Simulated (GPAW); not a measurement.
Planning a run of GPAW 26.7.0 on CaC2 (C2/m). The input:

```python
import json
import numpy as np
from gpaw.mpi import world
from gpaw.response.g0w0 import G0W0

gw = G0W0('full.gpw',
    filename='gw',
    kpts=[0, 9, 13],
    bands=(16, 20),
    ecut=24,
    nbands=26,
    integrate_gamma='WS',
    ppa=True)
gw.calculate()
res = {mode: {k: v for k, v in r.items() if k != 'sigma_eskwn'}
       for mode, r in gw.all_results.items()}

if world.rank == 0:
    with open('result.json', 'w') as f:
        json.dump(res, f, default=lambda x: x.tolist())
```

```sh
mpirun -n 4 gpaw python run.py
```

The stored states that it reads are on a 4×4×2 mesh. The structure is monoclinic, space group C2/m (No. 12). The conventional cell has a = 7.158 Å, b = 3.831 Å, c = 7.416 Å, α = 90.00°, β = 106.97°, γ = 90.00°. Nearest to Ca lie 9 C at 2.57 to 2.92 Å. Nearest to C lie 1 C at 1.25 Å and 4 Ca at 2.61 to 2.77 Å. Nearest to C lie 1 C at 1.25 Å and 5 Ca at 2.57 to 2.92 Å. Farther neighbours are not listed.

Q: How long will it take on 4 MPI ranks of Arm Neoverse V1, shared host, and how much memory?

It took 16 s; on shared hardware allow 7.9 s to 32 s. Peak host memory was 1.4 GiB.

The screening grows as filled bands × empty bands × pairs of k points, times the square of the screening basis for the matrix.

[Paths, hosts, dates, memory and timing lines, banners, echoed tables and standing remarks are left out of the program output.]

[Logs are printed without paths, hosts, clocks, repeated set-up lines and the standing remarks that a program may print on its own settings, such as how far it seeks lower states.]

[Runs of the session that timed out or met a known fault of the program may be left out.]

[Hosts, paths, dates, database ids (printed as entryN), source tags and the programs' standing remarks are cut or masked in the printed files.]
